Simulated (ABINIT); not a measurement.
## Al2O3 (R-3): G0W0 with ABINIT, start to end

Aim: the G0W0 gap of Al2O3 (R-3) on LDA, step by step.

Method: LDA and many-body steps on it, plane waves, in ABINIT 10.8.3.

### 1. The structure

Symmetry: R-3, No. 148, trigonal system. The conventional cell has a = 4.798 Å, b = 4.798 Å, c = 13.388 Å, α = 90.00°, β = 90.00°, γ = 120.00°. Nearest to Al lie 6 O at 1.91 Å. Al has 6 O at 1.92 Å nearest. Nearest to Al lie 6 O at 1.83 to 2.00 Å. O has 4 Al at 1.83 to 2.00 Å nearest. Farther neighbours and most contacts between anions are not listed.

The cell and positions are those that the Materials Project relaxed with its own functionals (PBE, PBE+U or r2SCAN), kept fixed. This is not the form that Al2O3 usually takes at ambient conditions.

### 2. Ground state

This step: ABINIT 10.8.3; DFT, LDA, plane waves, norm-conserving pseudopotentials.

The ground-state density comes first.

The input, run.abi:

```
acell 3*1.0 Angstrom
rprim 
  2.398800013908 1.384947833785 4.462708699993
  -2.398800013908 1.384947833785 4.462708699993
  0.000000000000 -2.769895667501 4.462708700014
ntypat 2
znucl 13 8
natom 10
typat 1 1 1 1 2 2 2 2 2 2
xred 
  0.000000000000 0.000000000000 0.000000000000
  0.500000000000 0.500000000000 0.500000000000
  0.693198150000 0.693198150000 0.693198150000
  0.306801850000 0.306801850000 0.306801850000
  0.396037710000 0.107972520000 0.720361470000
  0.892027480000 0.279638530000 0.603962290000
  0.279638530000 0.603962290000 0.892027480000
  0.720361470000 0.396037710000 0.107972520000
  0.107972520000 0.720361470000 0.396037710000
  0.603962290000 0.892027480000 0.279638530000
pp_dirpath "pseudos"
pseudos "Al.upf, O.upf"
ecut 36
ngkpt 6 6 6
nshiftk 1
shiftk 0 0 0
kptopt 1
chksymbreak 0
nband 33
occopt 1
tolvrs 1e-10
nstep 60
prtwf 0
optforces 0
optstress 0
indata_prefix "in"
outdata_prefix "out"
tmpdata_prefix "tmp"
```

Launch:

```bash
$ OMP_NUM_THREADS=1 mpirun -n 8 abinit run.abi > log
```

Numbers of over 12 decimals in the logs are rounded to 6 here.

The program printed:

```text
.Version 10.8.3 of ABINIT. v10.8.2 released Aug 2026.

 Symmetries : space group R-3 (#148); Bravais hR (rhombohedral)
================================================================================
 Values of the parameters that define the memory need of the present run
     intxc =       0    ionmov =       0      iscf =       7    lmnmax =       6
     lnmax =       6     mgfft =      54  mpssoang =       3    mqgrid =    3001
     natom =      10  nloc_mem =       1    nspden =       1   nspinor =       1
    nsppol =       1      nsym =       6    n1xccc =    2501    ntypat =       2
    occopt =       1   xclevel =       1
-    mband =          33        mffmem =           1         mkmem =           5
       mpw =        6215          nfft =      157464          nkpt =          40
================================================================================
  Rough estimation (10% accuracy) of disk space for files :
================================================================================

--------------------------------------------------------------------------------
------------- Echo of variables that govern the present computation ------------
--------------------------------------------------------------------------------
 -outvars: echo values of preprocessed input variables --------
            acell      1.8897261259E+00  1.8897261259E+00  1.8897261259E+00 Bohr

      chksymbreak           0
             ecut      3.60000000E+01 Hartree
-          fftalg         312

              ixc       -1012
              kpt      0.00000000E+00  0.00000000E+00  0.00000000E+00
                       1.66666667E-01  0.00000000E+00  0.00000000E+00
                       3.33333333E-01  0.00000000E+00  0.00000000E+00
                       5.00000000E-01  0.00000000E+00  0.00000000E+00
                       1.66666667E-01  1.66666667E-01  0.00000000E+00
                       3.33333333E-01  1.66666667E-01  0.00000000E+00
                       5.00000000E-01  1.66666667E-01  0.00000000E+00
                      -3.33333333E-01  1.66666667E-01  0.00000000E+00
                      -1.66666667E-01  1.66666667E-01  0.00000000E+00
   [... 29 further rows ...]
                      -3.33333333E-01  5.00000000E-01  3.33333333E-01
                       5.00000000E-01  5.00000000E-01  5.00000000E-01
         kptrlatt        6    0    0      0    6    0      0    0    6
          kptrlen      5.43969007E+01
P           mkmem           5
            natom          10
            nband          33
            ngfft          54      54      54
             nkpt          40
            nstep          60
             nsym           6
           ntypat           2
              occ      2.000000  2.000000  2.000000  2.000000  2.000000  2.000000
                       2.000000  2.000000  2.000000  2.000000  2.000000  2.000000
                       2.000000  2.000000  2.000000  2.000000  2.000000  2.000000
                       2.000000  2.000000  2.000000  2.000000  2.000000  2.000000
                       0.000000  0.000000  0.000000  0.000000  0.000000  0.000000
[...]
optforces           0
        optstress           0
            prtwf           0
            rprim      2.3988000139E+00  1.3849478338E+00  4.4627087000E+00
[...]
spgroup         148

           tolvrs      1.00000000E-10

             xred      0.0000000000E+00  0.0000000000E+00  0.0000000000E+00
[...]
znucl       13.00000    8.00000

================================================================================

 chkinp: Checking input parameters for consistency.

================================================================================
== DATASET  1 ==================================================================
-   mpi_nproc: 8, omp_nthreads: 1 (-1 if OMP is not activated)

--- !DatasetInfo
iteration_state: {dtset: 1, }
dimensions: {natom: 10, nkpt: 40, mband: 33, nsppol: 1, nspinor: 1, nspden: 1, mpw: 6215, }
cutoff_energies: {ecut:  36.0, pawecutdg:  -1.0, }
electrons: {nelect:   4.80000000E+01, charge:   0.00000000E+00, occopt:   1.00000000E+00, tsmear:   1.00000000E-02, }

 Real(R)+Recip(G) space primitive vectors, cartesian coordinates (Bohr,Bohr^-1):
 R(1)=  4.5330751  2.6171721  8.4332972  G(1)=  0.1103004  0.0636820  0.0395259
 R(2)= -4.5330751  2.6171721  8.4332972  G(2)= -0.1103004  0.0636820  0.0395259
 R(3)=  0.0000000 -5.2343442  8.4332972  G(3)=  0.0000000 -0.1273639  0.0395259
 Unit cell volume ucvol=  6.0030761E+02 bohr^3
 Angles (23,13,12)=  5.43490362E+01  5.43490362E+01  5.43490362E+01 degrees

 getcut: wavevector=  0.0000  0.0000  0.0000  ngfft=  54  54  54
         ecut(hartree)=     36.000   => boxcut(ratio)=   2.01448

--- Pseudopotential description ------------------------------------------------
- Al Generated using ONCVPSP code by D. R. Hamann
- 13.00000   3.00000  180309                  znucl, zion, pspdat
12 -1012 2 -1 1854                            pspcod,pspxc,lmax,lloc,mmax
     nproj     2     2     2
  pspatm : epsatm=    0.57439143
         --- l  ekb(1:nproj) -->
[...]
pspatm: atomic psp has been read  and splines computed

- O Generated using ONCVPSP code by D. R. Hamann
-  8.00000   6.00000  201201                  znucl, zion, pspdat
12 -1012 2 -1 926                             pspcod,pspxc,lmax,lloc,mmax
     nproj     2     2     1
  pspatm : epsatm=    6.27558587
         --- l  ekb(1:nproj) -->
[...]
2   -1.033686
 pspatm: atomic psp has been read  and splines computed

   1.91765189E+03                                ecore*ucvol(ha*bohr**3)
--------------------------------------------------------------------------------

_setup2: Arith. and geom. avg. npw (full set) are    6193.523    6193.514

================================================================================

--- !BeginCycle
iteration_state: {dtset: 1, }
solver: {iscf: 7, nstep: 60, nline: 4, wfoptalg: 0, }
tolerances: {tolvrs: 1.00E-10, }

     iter   Etot(hartree)      deltaE(h)  residm     vres2
 ETOT  1  -108.59888451476    -1.086E+02 1.315E-01 1.624E+03
 ETOT  2  -108.73282129672    -1.339E-01 1.529E-02 1.300E+03
 ETOT  3  -109.16775474876    -4.349E-01 1.332E-02 1.186E+01
 ETOT  4  -109.17126167983    -3.507E-03 4.907E-03 2.103E-01
 ETOT  5  -109.17128212038    -2.044E-05 2.053E-03 1.187E-02
 ETOT  6  -109.17128386858    -1.748E-06 1.350E-03 3.511E-04
 ETOT  7  -109.17128390108    -3.250E-08 1.019E-03 2.627E-06
 ETOT  8  -109.17128390136    -2.874E-10 8.270E-04 3.887E-08
 ETOT  9  -109.17128390137    -5.073E-12 6.055E-04 9.398E-10
 ETOT 10  -109.17128390137    -2.217E-12 4.618E-04 1.926E-11

 At SCF step   10       vres2   =  1.93E-11 < tolvrs=  1.00E-10 =>converged.

--- !ResultsGS
iteration_state: {dtset: 1, }
comment   : Summary of ground state results
lattice_vectors:
- [  4.5330751,   2.6171721,   8.4332972, ]
- [ -4.5330751,   2.6171721,   8.4332972, ]
- [  0.0000000,  -5.2343442,   8.4332972, ]
lattice_lengths: [   9.92567,    9.92567,    9.92567, ]
lattice_angles: [ 54.349,  54.349,  54.349, ] # degrees, (23, 13, 12)
lattice_volume:   6.0030761E+02
convergence: {deltae: -2.217E-12, res2:  1.926E-11, residm:  4.618E-04, diffor:  0.000E+00, }
etotal    :  -1.09171284E+02
entropy   :   0.00000000E+00
fermie    :   1.75346571E-01
cartesian_stress_tensor: null
pressure_GPa: null
xred      :
- [  0.0000E+00,   0.0000E+00,   0.0000E+00, Al]
- [  5.0000E-01,   5.0000E-01,   5.0000E-01, Al]
- [  6.9320E-01,   6.9320E-01,   6.9320E-01, Al]
- [  3.0680E-01,   3.0680E-01,   3.0680E-01, Al]
- [  3.9604E-01,   1.0797E-01,   7.2036E-01,  O]
- [  8.9203E-01,   2.7964E-01,   6.0396E-01,  O]
- [  2.7964E-01,   6.0396E-01,   8.9203E-01,  O]
- [  7.2036E-01,   3.9604E-01,   1.0797E-01,  O]
- [  1.0797E-01,   7.2036E-01,   3.9604E-01,  O]
- [  6.0396E-01,   8.9203E-01,   2.7964E-01,  O]
cartesian_forces: null
force_length_stats: {min: null, max: null, mean: null, }

 Integrated electronic density in atomic spheres:
 ------------------------------------------------
 Atom  Sphere_radius  Integrated_density
[...]
================================================================================

 ----iterations are completed or convergence reached----

 Mean square residual over all n,k,spin=   35.309E-07; max=  46.178E-05
 reduced coordinates (array xred) for   10 atoms
[...]
0.892027480000      0.279638530000      0.603962290000
       0.279638530000      0.603962290000      0.892027480000
       0.720361470000      0.396037710000      0.107972520000
       0.107972520000      0.720361470000      0.396037710000
       0.603962290000      0.892027480000      0.279638530000
 rms dE/dt=  0.0000E+00; max dE/dt=  0.0000E+00; dE/dt below (all hartree)
    1       0.000000000000      0.000000000000      0.000000000000
    2       0.000000000000      0.000000000000      0.000000000000
    3       0.000000000000      0.000000000000      0.000000000000
    4       0.000000000000      0.000000000000      0.000000000000
    5       0.000000000000      0.000000000000      0.000000000000
    6       0.000000000000      0.000000000000      0.000000000000
    7       0.000000000000      0.000000000000      0.000000000000
    8       0.000000000000      0.000000000000      0.000000000000
    9       0.000000000000      0.000000000000      0.000000000000
   10       0.000000000000      0.000000000000      0.000000000000

 cartesian coordinates (angstrom) at end:
[...]
6      1.468999    -0.050216     7.924112
    7     -0.777988    -1.247082     7.924112
    8      0.777988     1.247082     5.464014
    9     -1.468999     0.050216     5.464014
   10     -0.691011     1.297298     7.924112
 length scales=  1.889726125908  1.889726125908  1.889726125908 bohr
              =  1.000000000000  1.000000000000  1.000000000000 angstroms
 prteigrs : about to open file out_EIG
 Fermi (or HOMO) energy (hartree) =   0.17535   Average Vxc (hartree)=  -0.42567
 Eigenvalues (hartree) for nkpt=  40  k points:
 kpt#   1, nband= 33, wtk=  0.00463, kpt=  0.0000  0.0000  0.0000 (reduced coord)
  -0.52069   -0.42925   -0.41595   -0.41595   -0.41542   -0.41542   -0.06985   -0.02861
  -0.01322   -0.01322   -0.00243    0.00976    0.00976    0.06124    0.07138    0.12388
   0.12388    0.13893    0.13893    0.14704    0.14704    0.17363    0.17472    0.17472
   0.39686    0.50148    0.56696    0.59884    0.59971    0.59971    0.62220    0.63792
   0.63797
 prteigrs : prtvol=0 or 1, do not print more k-points.

--- !EnergyTerms
iteration_state     : {dtset: 1, }
comment             : Components of total free energy in Hartree
kinetic             :  7.18734521784136E+01
hartree             :  2.87191602660275E+01
xc                  : -2.99036960069564E+01
Ewald energy        : -8.44268001727451E+01
psp_core            :  3.19444872681603E+00
local_psp           : -8.34933013147135E+01
non_local_psp       : -1.51345475782125E+01
total_energy        : -1.09171283901370E+02
total_energy_eV     : -2.97070197320984E+03
band_energy         : -2.53578939264725E+00

== END DATASET(S) ==============================================================
================================================================================

 -outvars: echo values of variables after computation  --------
           etotal     -1.0917128390E+02
            nband          33
             nkpt          40
          spgroup         148
 [... the other variables as echoed above ...]

 Calculation completed.
```

Elapsed: 53 s, on 8 MPI ranks of Arm Neoverse V2, shared host; peak memory 0.86 GiB.

This step gave:

```
total energy               : -2970.7020 eV
gap                        : 6.028 eV
k of the valence top       : 0.1667, 0.1667, 0.1667
k of the conduction bottom : 0, 0, 0
least direct gap           : 6.045 eV
```

The gap is indirect, with the least direct gap 0.017 eV higher.

(Continued in part 2 of 3.)

[Paths, hosts, dates, memory and timing lines, banners, echoed tables and standing remarks are left out of the program output.]

[Logs are printed without paths, hosts, clocks, repeated set-up lines and the standing remarks that a program may print on its own settings, such as how far it seeks lower states.]

[Runs of the session that timed out or met a known fault of the program may be left out.]

[Hosts, paths, dates, database ids (printed as entryN), source tags and the programs' standing remarks are cut or masked in the printed files.]

[G0W0 gaps are taken among the corrected bands and points alone; a level outside them can change the order at an edge.]

[Where the unnamed code stands beside ABINIT at settings called matched, ABINIT's density can come from a denser mesh and the files from another edition; pairs whose starting gaps differed by over 0.03 eV were left out, so agreement reads better than it is.]
